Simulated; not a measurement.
## Optical spectrum of BAs, level by level

Settings are changed, step by step, from a base run on BAs.

Main program and level: unnamed code; DFT, PBE, plane-wave PAW, default files, scalar-relativistic, independent-particle optical response without local fields.

In doubt: masses and optical values from hybrid runs of this build are listed as unsure, which bears on optical spectra.

## (1) The structure

The structure is cubic, space group F-43m (No. 216). The conventional cell has a = 4.777 Å, b = 4.777 Å, c = 4.777 Å, α = 90.00°, β = 90.00°, γ = 90.00°. As has 4 B at 2.07 Å nearest. Nearest to B lie 4 As at 2.07 Å. Farther neighbours are not listed.

## (2) Spectrum

With the density converged, the vertical transitions are summed over the zone.

The input, input.yaml:

```yaml
crystal:
  lattice:
    - [0.0, 2.3885, 2.3885]
    - [2.3885, 0.0, 2.3885]
    - [2.3885, 2.3885, 0.0]
  atoms:
    - { symbol: As, position: [0.75, 0.75, 0.75] }
    - { symbol: B, position: [0.0, 0.0, 0.0] }
kpoints:
  mp_grid: { grid: [8, 8, 8] }
scf:
  occupations: { method: fixed }
hamiltonian:
  xc: pbe
  pseudopotentials: { kind: paw }
output:
  optics:
    e_range: [0, 20]
    de: 0.05
    sigma: 0.15
    nscf_kmesh: { grid: [10, 10, 10] }
    bands: { spectra_wanted_up_to: 20 }
```

Started as:

```console
$ dft run input.yaml --threads 4 --pin off --max-ram 8192MiB --backend cpu --events-out ev --progress --plain --runs-dir out
```

Numbers of over 12 decimals in the logs are rounded to 6 here.

Output:

```text
[...]
Crystal: 2 atoms, lattice volume = 27.252 Å³
Basis set: ecut = 420 eV, 531 PW (Γ)
Bands: 13, of which v1, the nominal top of the filled ones, is band 9 counted from 1 (8 counted from 0)
[...]
Space group: F-43m (ITA 216), of the structure as read, at distance tolerance 3.0e-5 Å
k-points: 29 of 512 (time reversal used)
[...]
preconditioner: auto → none  [insulator: Δε(μ)=1.198 eV  Ē_g=12.415 eV  n_scr=8 (ndim 8)  ℏωp=20.1 eV  f_vac=0.001  ε∞_Penn≈3.6]
[...]
SCF 1 converged in 8 iterations: F = -5012.098094 eV  dr2 = 4.25e-12
[...]
SCF converged after 8 iterations
Free energy (F): -5012.098094 eV
[...]
Fermi energy:    11.126702 eV
[...]
(head of the table of spectra)
# eps_inf(xx yy zz) = 10.101798 10.101798 10.101798
# eps_inf_bands = all
# eps_inf_summed_bands(xx yy zz) = 10.063282 10.063282 10.063282
# eps_inf_completed(xx yy zz) = 10.101798 10.101798 10.101798
# k_sum = mesh_cells
# eps2_relative_error = 0.0020
# eps_inf_relative_error = 0.0037
# f_sum_n_eff(xx yy zz) = 8.543207 8.543207 8.543207 of n_electrons = 18.000000
# f_sum_n_eff_momentum_only(xx yy zz) = 8.291203 8.291203 8.291203
# n_bands = 25
# n_bands_set_by = photon_energy
# valid_up_to_ev = 30.825114
# evaluated_top_ev = 73.400000
# all_electron_strengths = true
# band_completion = completed
# lanczos_steps = 6
# wanted_up_to_ev = 20.000000
# change_inside_cells = 0.0001 (estimated)
```

Elapsed: 3.6 s, on 4 threads of Intel Xeon Platinum 8488C (Sapphire Rapids), shared host; peak memory 0.65 GiB; 13 s of CPU time.

Read-outs, printed or worked out from the files:

* electronic dielectric constant ε∞, mean over x, y and z (by symmetry where fewer were run): 10.10
* absorption onset, first axis (α over 10⁴ cm⁻¹, or the direct gap if that lies higher): 3.281 eV
* main peak of Im epsilon, first axis: 5.594 eV
* photocurrent from vertical transitions in a film 500 nm thick on a perfect mirror (two passes), AM1.5G, no front reflection, all carriers collected: 0.8652 mA/cm²
* least direct gap on the mesh: 3.281 eV
* bands summed: 25
* spectra valid up to: 30.83 eV
* program's estimate of the k-sum error in Im epsilon: 0.2 %
* electrons in the f-sum: 8.543

The Im ε, any direction by photon energy; read off at these points:

```
photon energy (eV)  Im ε, any direction
              2.50                    0
              3.00              0.00697
              3.50                 3.85
              4.00                 8.67
              4.50                 14.9
              5.00                 17.8
              5.50                 38.5
              5.60                 43.2
              6.00                 19.8
              6.50                 14.8
              7.00                 11.3
              7.50                 8.49
              8.00                 5.96
              8.50                 4.46
              9.00                 3.43
              9.50                 2.73
             10.00                 2.22
             10.50                 1.73
             11.00                 1.90
             11.50                 1.59
             12.00                 1.32
             12.50                 1.24
             13.00                 1.17
             13.50                 1.01
             14.00                0.881
             14.50                0.797
             15.00                0.743
             15.50                0.639
             16.00                0.528
             16.50                0.512
             17.00                0.498
             17.50                0.440
             18.00                0.406
             18.50                0.398
             19.00                0.382
             19.50                0.358
             20.00                0.272
```

The Im ε, any direction has its highest peak at 5.6 eV. 

## (3) Base functional on a coarse mesh, 8×8×8

A hybrid is affordable only on a coarse mesh and without interpolation, so the base functional is run as a yardstick in that way too.

input.yaml, the sections that differ from step 2:

```yaml
kpoints:
  mp_grid: { grid: [6, 6, 6] }
scf:
  occupations: { method: fixed }
  n_extra_bands: 12
output:
  optics:
    e_range: [0, 12]
    de: 0.05
    sigma: 0.2
    nscf_kmesh: { grid: [8, 8, 8] }
    kdotp_interpolation: "off"
    bands: scf
# crystal, hamiltonian: as in step 2
```

Output:

```text
[...]
Crystal: 2 atoms, lattice volume = 27.252 Å³
Basis set: ecut = 420 eV, 531 PW (Γ)
Bands: 21, of which v1, the nominal top of the filled ones, is band 9 counted from 1 (8 counted from 0)
[...]
k-points: 16 of 216 (time reversal used)
[...]
SCF 1 converged in 8 iterations: F = -5012.081585 eV  dr2 = 1.08e-12
[...]
SCF converged after 8 iterations
Free energy (F): -5012.081585 eV
[...]
Fermi energy:    11.131861 eV
[...]
(head of the table of spectra)
# eps_inf(xx yy zz) = 10.486045 10.486045 10.486045
# eps_inf_bands = summed_by_request
# eps_inf_summed_bands(xx yy zz) = 10.486045 10.486045 10.486045
# k_sum = mesh_points (output.optics.kdotp_interpolation: off)
# eps_inf_relative_error = 0.0678
# f_sum_n_eff(xx yy zz) = 8.298695 8.298695 8.298695 of n_electrons = 18.000000
# f_sum_n_eff_momentum_only(xx yy zz) = 8.265328 8.265328 8.265328
# n_bands = 21
# valid_up_to_ev = 24.854756
# evaluated_top_ev = 66.650000
# all_electron_strengths = true
```

The job ended after 1.2 s (4 threads; peak memory 0.41 GiB).

Numbers from this step:

* electronic dielectric constant ε∞, mean over x, y and z (by symmetry where fewer were run): 10.49
* least direct gap on the mesh: 3.278 eV
* bands summed: 21
* spectra valid up to: 24.85 eV
* electrons in the f-sum: 8.299

The sum runs over mesh points 0.28 Å⁻¹ apart with no interpolation, so peaks are partly noise of the mesh and static values carry its error.

The runs together. Table of Im ε by photon energy; read off at these points:

```
photon energy (eV)  base run  base functional on a coarse mesh, 8×8×8
               2.0         0                                        0
               3.0   0.00697                                    0.401
               4.0      8.67                                     6.78
               4.4      13.4                                     25.3
               5.0      17.8                                     16.1
               5.5      38.5                                     56.9
               5.6      43.2                                     49.3
               6.0      19.8                                     5.22
               7.0      11.3                                     7.33
               8.0      5.96                                     10.9
               9.0      3.43                                     1.52
              10.0      2.22                                     1.43
              11.0      1.90                                     1.96
              12.0      1.32                                     1.41
              13.0      1.17                                        -
              14.0     0.881                                        -
              15.0     0.743                                        -
              16.0     0.528                                        -
              17.0     0.498                                        -
              18.0     0.406                                        -
              19.0     0.382                                        -
              20.0     0.272                                        -
```

ε∞ goes from 10.1 to 10.5 and the least direct gap stays at 3.28 eV, in 32 % of the base run's time. The lines are 0.2 eV wide here and 0.15 eV there, which moves peaks by itself. This run lacks the estimate for the higher bands; the summed bands alone gave 10.1 in the other.

## (4) Hybrid HSE06

A hybrid functional mixes in exact exchange, which opens the gap towards quasiparticle values at a higher cost.

This step: DFT, HSE06, plane-wave PAW, default files, scalar-relativistic, independent-particle optical response without local fields.

Changes to input.yaml since step 3:

```diff
@@ -14,3 +14,3 @@
 hamiltonian:
-  xc: pbe
+  xc: hse06
   pseudopotentials: { kind: paw }
@@ -22,3 +22,2 @@
     nscf_kmesh: { grid: [8, 8, 8] }
-    kdotp_interpolation: "off"
     bands: scf
```

Output:

```text
[...]
Crystal: 2 atoms, lattice volume = 27.252 Å³
Basis set: ecut = 420 eV, 531 PW (Γ)
Bands: 21, of which v1, the nominal top of the filled ones, is band 9 counted from 1 (8 counted from 0)
[...]
k-points: 16 of 216 (time reversal used)
[...]
SCF 4 converged in 4 iterations: F = -5013.475669 eV  dr2 = 2.97e-13
[...]
Free energy (F): -5013.475669 eV
[...]
Fermi energy:    10.743506 eV
[...]
(head of the table of spectra)
# eps_inf(xx yy zz) = 8.391300 8.391300 8.391300
# eps_inf_bands = summed_by_request
# eps_inf_summed_bands(xx yy zz) = 8.391300 8.391300 8.391300
# k_sum = mesh_points (a hybrid's exchange is known at the k-points alone)
# f_sum_n_eff(xx yy zz) = 9.277499 9.277499 9.277499 of n_electrons = 18.000000
# f_sum_n_eff_momentum_only(xx yy zz) = 7.301398 7.301398 7.301398
# n_bands = 21
# valid_up_to_ev = 13.744430
# evaluated_top_ev = 72.100000
# all_electron_strengths = true
```

Wall time 4.2 min (4 threads); peak memory 1.1 GiB.

This step gave:

| Item | Value |
| --- | --- |
| electronic dielectric constant ε∞, mean over x, y and z (by symmetry where fewer were run) | 8.391 |
| least direct gap on the mesh | 4.118 eV |
| spectra valid up to | 13.74 eV |
| electrons in the f-sum | 9.277 |

The sum runs over mesh points 0.28 Å⁻¹ apart with no interpolation, so peaks are partly noise of the mesh and static values carry its error.

The Im ε has structure finer than the step of the table below, so its rows give means over 0.5 eV, whole bins alone (the curve runs from 0 to 12 eV). Peaks (eV: height): yardstick 4.35: 25.6, 5.50: 56.9, 6.55: 15.1, 7.75: 17.3; hybrid HSE06 5.30: 19.8, 6.55: 52.0, 7.65: 13.8, 8.95: 17.4.

The runs together. Table of Im ε by photon energy; means over each step:

```
photon energy (eV)  yardstick  hybrid HSE06
               2.5     2.1e-4             0
               3.0      0.831             0
               3.5       4.00       0.00822
               4.0       10.5          1.36
               4.5       19.8          4.32
               5.0       17.4          8.78
               5.5       43.0          15.8
               6.0       7.59          14.3
               6.5       11.7          38.5
               7.0       8.35          8.44
               7.5       13.7          9.44
               8.0       11.2          7.78
               8.5       5.66          10.8
               9.0       1.64          14.8
               9.5       1.48          6.45
              10.0       1.42          3.07
              10.5       1.17          1.42
              11.0       2.00          1.53
              11.5       2.08          1.24
```

Against “base functional on a coarse mesh, 8×8×8”: ε∞ goes from 10.5 to 8.39 and the least direct gap goes from 3.28 to 4.12 eV, at 216 times that run's time.

## (5) Functional LDA

Another local or semilocal functional on the same cell shows how much of the result is the choice of functional.

This step: DFT, LDA, plane-wave PAW, default files, scalar-relativistic, independent-particle optical response without local fields.

The input, input.yaml:

```yaml
crystal:
  lattice:
    - [0.0, 2.3885, 2.3885]
    - [2.3885, 0.0, 2.3885]
    - [2.3885, 2.3885, 0.0]
  atoms:
    - { symbol: As, position: [0.75, 0.75, 0.75] }
    - { symbol: B, position: [0.0, 0.0, 0.0] }
kpoints:
  mp_grid: { grid: [8, 8, 8] }
scf:
  occupations: { method: fixed }
hamiltonian:
  xc: lda
  pseudopotentials: { kind: paw }
output:
  optics:
    e_range: [0, 20]
    de: 0.05
    sigma: 0.15
    nscf_kmesh: { grid: [10, 10, 10] }
    bands: { spectra_wanted_up_to: 20 }
```

Output:

```text
[...]
Crystal: 2 atoms, lattice volume = 27.252 Å³
Basis set: ecut = 420 eV, 531 PW (Γ)
Bands: 13, of which v1, the nominal top of the filled ones, is band 9 counted from 1 (8 counted from 0)
[...]
k-points: 29 of 512 (time reversal used)
[...]
SCF 1 converged in 8 iterations: F = -4923.516982 eV  dr2 = 5.42e-14
[...]
SCF converged after 8 iterations
Free energy (F): -4923.516982 eV
[...]
Fermi energy:    10.841500 eV
[...]
(head of the table of spectra)
# eps_inf(xx yy zz) = 10.240463 10.240463 10.240463
# eps_inf_bands = all
# eps_inf_summed_bands(xx yy zz) = 10.201620 10.201620 10.201620
# eps_inf_completed(xx yy zz) = 10.240463 10.240463 10.240463
# k_sum = mesh_cells
# eps2_relative_error = 0.0020
# eps_inf_relative_error = 0.0037
# f_sum_n_eff(xx yy zz) = 8.533833 8.533833 8.533833 of n_electrons = 18.000000
# f_sum_n_eff_momentum_only(xx yy zz) = 8.291826 8.291826 8.291826
# n_bands = 25
# n_bands_set_by = photon_energy
# valid_up_to_ev = 30.795387
# evaluated_top_ev = 73.450000
# all_electron_strengths = true
# band_completion = completed
# lanczos_steps = 6
# wanted_up_to_ev = 20.000000
# change_inside_cells = 0.0001 (estimated)
```

Run time: 3.6 s. Hardware: 4 threads; peak memory 0.66 GiB.

Read-outs, printed or worked out from the files:

```
electronic dielectric constant ε∞, mean over x, y and z (by symmetry where fewer were run)                                                          : 10.24
absorption onset, first axis (α over 10⁴ cm⁻¹, or the direct gap if that lies higher)                                                               : 3.253 eV
main peak of Im epsilon, first axis                                                                                                                 : 5.537 eV
photocurrent from vertical transitions in a film 500 nm thick on a perfect mirror (two passes), AM1.5G, no front reflection, all carriers collected : 0.9309 mA/cm²
least direct gap on the mesh                                                                                                                        : 3.253 eV
bands summed                                                                                                                                        : 25
spectra valid up to                                                                                                                                 : 30.80 eV
electrons in the f-sum                                                                                                                              : 8.534
```

The Im ε has structure finer than the step of the table below, so its rows give means over 1 eV, whole bins alone (the curve runs from 0 to 20 eV). Peaks (eV: height): base run 5.6: 43.2; functional LDA 5.5: 43.7.

The runs together. Table of Im ε by photon energy; means over each step:

```
photon energy (eV)  base run  functional LDA
                 2         0               0
                 3     0.666           0.843
                 4      8.86            9.41
                 5      20.1            21.7
                 6      24.3            23.1
                 7      11.8            11.6
                 8      6.10            5.94
                 9      3.49            3.42
                10      2.22            2.17
                11      1.76            1.73
                12      1.36            1.34
                13      1.15            1.13
                14     0.886           0.877
                15     0.731           0.730
                16     0.546           0.549
                17     0.488           0.494
                18     0.414           0.422
                19     0.383           0.394
```

ε∞ goes from 10.1 to 10.2, the least direct gap goes from 3.28 to 3.25 eV, the onset goes from 3.28 to 3.25 eV and the main peak goes from 5.59 to 5.54 eV, at about the same cost.

(Continued in part 2 of 2.)

[Logs are printed without paths, hosts, clocks, repeated set-up lines and the standing remarks that a program may print on its own settings, such as how far it seeks lower states.]

[Hosts, paths, dates, database ids (printed as entryN), source tags and the programs' standing remarks are cut or masked in the printed files.]
